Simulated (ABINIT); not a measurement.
Two runs on WSe2 (P6_3/mmc).

The database entry behind the starting cell differs from later determinations by our own check (a about 0.2 % long), so it need not match the best structure at ambient conditions.

```xyz
6
Lattice="3.2900 0.0000 0.0000 -1.6450 2.8492 0.0000 0.0000 0.0000 12.9700" Properties=species:S:1:pos:R:3 pbc="T T T"
W     0.0000    1.8995    3.2425
W     1.6450    0.9497    9.7275
Se    0.0000    1.8995    8.0544
Se    1.6450    0.9497    1.5694
Se    0.0000    1.8995   11.4006
Se    1.6450    0.9497    4.9156
```

The cell and positions come from the Crystallography Open Database and are kept as given unless a step says otherwise. Spin-orbit coupling is left out unless a run names it.

The first (ABINIT, G0W0 on PBE, norm-conserving files, 3×3×1 mesh, 174 bands, screening to 106.1 eV, Godby-Needs plasmon pole) moved the gap on the mesh from 1.33 eV to 1.90 eV.

**Question.** What gap does the second give (ABINIT, evGW0 on PBE, norm-conserving files, 3×3×1 mesh, 174 bands, screening to 106.1 eV, Godby-Needs plasmon pole, carried to self-consistency)?

1.97 eV, that is +0.07 eV from the first. Updating the levels in G widens the gap a little.

A denser mesh or path gives a starting gap of 0.98 eV: the GW mesh misses a band edge, so its gaps are not the fundamental one.

The 3×3×1 mesh is coarse for this cell, which bears on the long-range parts of exchange and screening.

Measured cost of this study's runs, whether or not they are used above (ABINIT, PBE, WSe2, 6 atoms, cutoff 58 Ha), on shared hosts:

| run | k-mesh | bands | screening cutoff | frequencies | hardware | runs | wall time |
| --- | --- | --- | --- | --- | --- | --- | --- |
| SCF | 6×6×2 | – | – | – | 4 MPI ranks of Arm Neoverse V1 | 1 | 5.3 min |
| states at fixed density | 3×3×1 | 190 | – | – | 3 MPI ranks of Arm Neoverse V1 | 1 | 3.2 min |
| screening | 3×3×1 | 174 | 3.9 Ha | plasmon pole | 4 MPI ranks of Arm Neoverse V1 | 1 | 2.2 min |
| G0W0 self-energy | 3×3×1 | 174 | 3.9 Ha | plasmon pole | 4 MPI ranks of Arm Neoverse V1 | 1 | 16 s |
| evGW0 self-energy, one cycle | 3×3×1 | 174 | 3.9 Ha | plasmon pole | 4 MPI ranks of Arm Neoverse V1 | 4 | 84 to 86 s each |

Each time is that of one step. Some steps read the files of earlier runs, which need not all be listed here.

[Paths, hosts, dates, memory and timing lines, banners, echoed tables and standing remarks are left out of the program output.]

[Logs are printed without paths, hosts, clocks, repeated set-up lines and the standing remarks that a program may print on its own settings, such as how far it seeks lower states.]

[Runs of the session that timed out or met a known fault of the program may be left out.]

[Hosts, paths, dates, database ids (printed as entryN), source tags and the programs' standing remarks are cut or masked in the printed files.]

[G0W0 gaps are taken among the corrected bands and points alone; a level outside them can change the order at an edge.]

[Where the unnamed code stands beside ABINIT at settings called matched, ABINIT's density can come from a denser mesh and the files from another edition; pairs whose starting gaps differed by over 0.03 eV were left out, so agreement reads better than it is.]
